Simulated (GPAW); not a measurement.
**A GW run on AgRhO2 (R-3m) in GPAW, with inputs changed**

A base run on AgRhO2 (R-3m), then changed inputs.

Main program and level: GPAW 26.7.0; LDA and many-body steps on it, plane waves.

### Step 1. The structure

The structure is trigonal, space group R-3m (No. 166). The conventional cell has a = 3.118 Å, b = 3.118 Å, c = 18.999 Å, α = 90.00°, β = 90.00°, γ = 120.00°. Nearest to Ag lie 2 O at 2.15 Å. Nearest to Rh lie 6 O at 2.07 Å. Nearest to O lie 3 Rh at 2.07 Å and 1 Ag at 2.15 Å. Farther neighbours and most contacts between anions are not listed.

As a file:

```cif
data_structure
_symmetry_space_group_name_H-M 'R-3m:H'
_symmetry_Int_Tables_number 166
_cell_length_a 3.1184
_cell_length_b 3.1184
_cell_length_c 18.9994
_cell_angle_alpha 90.000
_cell_angle_beta 90.000
_cell_angle_gamma 120.000
_cell_volume 160.01
loop_
_atom_site_label
_atom_site_type_symbol
_atom_site_symmetry_multiplicity
_atom_site_Wyckoff_symbol
_atom_site_fract_x
_atom_site_fract_y
_atom_site_fract_z
_atom_site_occupancy
Ag1 Ag 3 a 0.00000 0.00000 0.00000 1
Rh1 Rh 3 b 0.66667 0.33333 0.83333 1
O1 O 6 c 0.00000 0.00000 0.88697 1
```

The cell and positions are those that the Materials Project relaxed with its own functionals (PBE, PBE+U or r2SCAN), kept fixed.

### Step 2. Base

This step: GPAW 26.7.0; G0W0 on LDA, plane waves, PAW.

G0W0 replaces the xc potential by the self-energy, built once from these orbitals. Only a window of levels is corrected, while the sums run over the empty bands that the input names.

Contents of run.py:

```python
import json
import numpy as np
from gpaw.mpi import world
from gpaw.response.g0w0 import G0W0

gw = G0W0('full.gpw',
    filename='gw',
    kpts=[0, 11, 12],
    bands=(20, 24),
    ecut=39,
    nbands=30,
    integrate_gamma='WS',
    ppa=True)
gw.calculate()
res = {mode: {k: v for k, v in r.items() if k != 'sigma_eskwn'}
       for mode, r in gw.all_results.items()}

if world.rank == 0:
    with open('result.json', 'w') as f:
        json.dump(res, f, default=lambda x: x.tolist())
```

Started as:

```
$ mpirun -n 4 gpaw python run.py
```

Numbers of over 12 decimals in the logs are rounded to 6 here.

Output:

```text
Using integrator: PointIntegrator
FrequencyGridDescriptor(from 0.000+0.000j to 0.000+27.211j eV, 2 points)
Nonperiodic BCs:  [False False False]
Using integrator: PointIntegrator
FrequencyGridDescriptor(from 0.000+0.000j to 0.000+27.211j eV, 2 points)
Nonperiodic BCs:  [False False False]
  ___  _ _ _
 |   || | | |
 | | || | | |
 |__ ||_____|
 |___|

BZ k-points: Symmetries present (total): 12

  [... matrices ...]
64 k-points: 4 x 4 x 4 Monkhorst-Pack grid + [1/8,1/8,1/8]
13 k-points in the irreducible part of the Brillouin zone
       k-points in crystal coordinates                weights
   0:     0.00000000    0.00000000    0.00000000          1/64
   1:     0.25000000    0.00000000   -0.25000000          6/64
   2:     0.25000000    0.00000000    0.00000000          6/64
   3:     0.25000000    0.25000000   -0.25000000          6/64
   4:     0.25000000    0.25000000    0.00000000          6/64
   5:     0.25000000    0.25000000    0.25000000          2/64
   6:     0.50000000    0.00000000    0.00000000          3/64
   7:     0.50000000    0.25000000   -0.25000000          6/64
   8:     0.50000000    0.25000000    0.00000000         12/64
   9:     0.50000000    0.25000000    0.25000000          6/64
          ...
  12:     0.50000000    0.50000000    0.50000000          1/64

Distributing spins, k-points and bands (1 x 3 x 4) over 4 processes
Number of blocks: 1

Quasi particle states:
k-points (IBZ indices): [0, 11, 12]
Band range: (20, 24)
  [... matrices ...]
Computational parameters:
Plane wave cut-off: 39 eV
Number of bands: 30
Coulomb cutoff: None
Broadening: 0.1 eV

fxc modes: GW
Kernel: RPA
Using Godby-Needs plasmon-pole approximation:
  Fitting energy: i*E0, E0 = 1.000 Hartree
Summing all q:

Calculating screened Coulomb potential
No Coulomb truncation
FrequencyGridDescriptor(from 0.000+0.000j to 0.000+27.211j eV, 2 points)
Removing empty qpoint cache files...

Calculating chi0 body with:
    Ground state adapter containing:
    Number of spins: 1
    Number of kpoints: 64
    Number of irreducible kpoints: 13
    Number of completely occupied states: 22
    Number of partially occupied states: 22
    Occupied states memory: 21.484375 M / cpu

    Linear response parametrization:
    q_c: [0.0, 0.0, 0.0]
    Number of frequency points: 2
    Planewave cutoff: 39.0
    Number of bands: 30
    Number of planewaves: 31
    Broadening (eta): 1e-06
    comm.size: 4
    kncomm.size: 4
    blockcomm.size: 1

    Memory estimate of potentially large arrays:
        chi0_wGG: 0.029327 M / cpu
Integrating chi0 body.

Symmetries of q_c:
    Direct symmetries (Uq -> q): 12
    Indirect symmetries (TUq -> q): 0
In total 12 allowed symmetries.

  [... matrices ...]
13 groups of equivalent kpoints. 79.6875% reduction.

Integral kind: response function
Integrating chi0 head and wings.

Symmetries of q_c:
    Direct symmetries (Uq -> q): 12
    Indirect symmetries (TUq -> q): 0
In total 12 allowed symmetries.

  [... matrices ...]
13 groups of equivalent kpoints. 79.6875% reduction.

Integral kind: response function wings

Calculating chi0 body with:
    Ground state adapter containing:
    Number of spins: 1
    Number of kpoints: 64
    Number of irreducible kpoints: 13
    Number of completely occupied states: 22
    Number of partially occupied states: 22
    Occupied states memory: 21.484375 M / cpu

    Linear response parametrization:
[... the further q-points ...]

Results:
f:      Occupation numbers
eps:     KS-eigenvalues [eV]
vxc:     KS vxc [eV]
exx:     Exact exchange [eV]
sigma:   Self-energies [eV]
dsigma:  Self-energy derivatives
Z:       Renormalization factors
qp:      QP-energies [eV]

k-point 0 (0): (0.000, 0.000, 0.000)                GW
band       f     eps     vxc     exx   sigma  dsigma       Z      qp
                                                                   GW
  20   1.000   4.527 -25.727 -30.692   6.300  -0.493   0.670   5.422
  21   1.000   5.069 -23.457 -26.912   4.754  -0.421   0.704   5.983
  22   0.000   7.217 -23.320 -20.585  -1.105  -0.343   0.745   8.431
  23   0.000   8.788 -27.042 -21.336  -3.280  -0.450   0.690  10.461

k-point 1 (11): (0.500, 0.500, 0.250)                GW
band       f     eps     vxc     exx   sigma  dsigma       Z      qp
                                                                   GW
  20   1.000   5.448 -26.011 -30.944   6.108  -0.445   0.692   6.262
  21   1.000   5.945 -26.128 -30.367   5.488  -0.424   0.702   6.822
[...]
k-point 2 (12): (0.500, 0.500, 0.500)                GW
band       f     eps     vxc     exx   sigma  dsigma       Z      qp
                                                                   GW
[...]
21   1.000   6.017 -25.348 -29.280   5.230  -0.416   0.706   6.933
  22   0.000   7.899 -23.377 -19.602  -1.970  -0.348   0.742   9.238
  23   0.000   8.648 -26.674 -20.944  -3.279  -0.446   0.692  10.344
```

Run time: 53 s. Hardware: 4 MPI ranks of Arm Neoverse V1, shared host; peak memory 3 GiB.

Numbers from this step:

```yaml
g0w0_gap_on_the_points_computed: 1.128 eV
least_direct_g0w0_gap_on_the_computed_points: 1.240 eV
z_at_the_valence_top: 0.7062
z_at_the_conduction_bottom: 0.7399
starting_gap_on_the_mesh: 0.5918 eV
k_of_the_valence_top: 0.5, 0.5, 0.5
k_of_the_conduction_bottom: 0.5, 0.5, 0.25
```

The gap on the mesh goes from 0.59 eV to 1.13 eV, a correction of +0.54 eV.

### Step 3. Point off the mesh

run.py, as its differences from that of step 2:

```diff
@@ -7,6 +7,6 @@
     filename='gw',
-    kpts=[0, 11, 12],
+    kpts=[[0.137, 0.291, 0]],
     bands=(20, 24),
-    ecut=39,
-    nbands=30,
+    ecut=52,
+    nbands=45,
     integrate_gamma='WS',
```

Started as:

```
$ mpirun -n 4 gpaw python run.py
```

Output:

```text

--- the script ended with ---
ValueError: Could not find k-point: [0.137, 0.291, 0]
```

Wall time 12 s (4 MPI ranks); peak memory 0.68 GiB.

The run stopped with an error after 12 s.

The program's words: ValueError: Could not find k-point: [0.137, 0.291, 0]

The fault put into this input: point off the mesh.

### Step 4. The runs together

Times are wall times on 4 MPI ranks of Arm Neoverse V1, shared host. The host was busy with other work, so they are no guide to cost.

| run | mesh | bands | screening cutoff (eV) | DFT gap (eV) | gap on the mesh (eV) | direct (eV) | time |
| --- | --- | --- | --- | --- | --- | --- | --- |
| base | 4×4×4 | 30 | 39 | 0.592 | 1.128 | 1.240 | 53 s |

### Step 5. Outcome

| Property | Result |
| --- | --- |
| base | 1.128 eV |
| known limits | not at the basis limit; no spin polarisation; d shell near the gap, gap tends to lie low; d states lean on the start; no spin-orbit coupling |

What this shows: Bands and cutoff are finite, so the gap is not at the basis limit. The miss can reach some tenths of an eV and take either sign; the mesh is an error of its own. These stock PAW sets were not made for GW. In the G0W0 run levels were corrected at 3 k points alone, so a gap called «on the mesh» is the least over those, and an edge elsewhere would be missed. A denser mesh or path gives a starting gap of 0.53 eV: the GW mesh misses a band edge, so its gaps are not the fundamental one. Mesh or cutoff lie under what a gap needs, so these runs test behaviour and cost; their gaps are not to be quoted. The runs have no spin polarisation. For a closed low-spin shell that is the natural state; where a d or f shell is open it is a constraint, and the gap is then not the crystal's own. A d shell, filled or nearly so, lies near the gap. One-shot GW converges very slowly in bands there, not always from below, and on a semilocal start the gap tends to come out low; starts rich in exact exchange can overshoot instead. With d states at the gap, one-shot GW leans hard on its start. The many-body steps are scalar-relativistic: spin-orbit coupling is not in them.

[Paths, hosts, dates, memory and timing lines, banners, echoed tables and standing remarks are left out of the program output.]

[Logs are printed without paths, hosts, clocks, repeated set-up lines and the standing remarks that a program may print on its own settings, such as how far it seeks lower states.]

[Runs of the session that timed out or met a known fault of the program may be left out.]

[Hosts, paths, dates, database ids (printed as entryN), source tags and the programs' standing remarks are cut or masked in the printed files.]
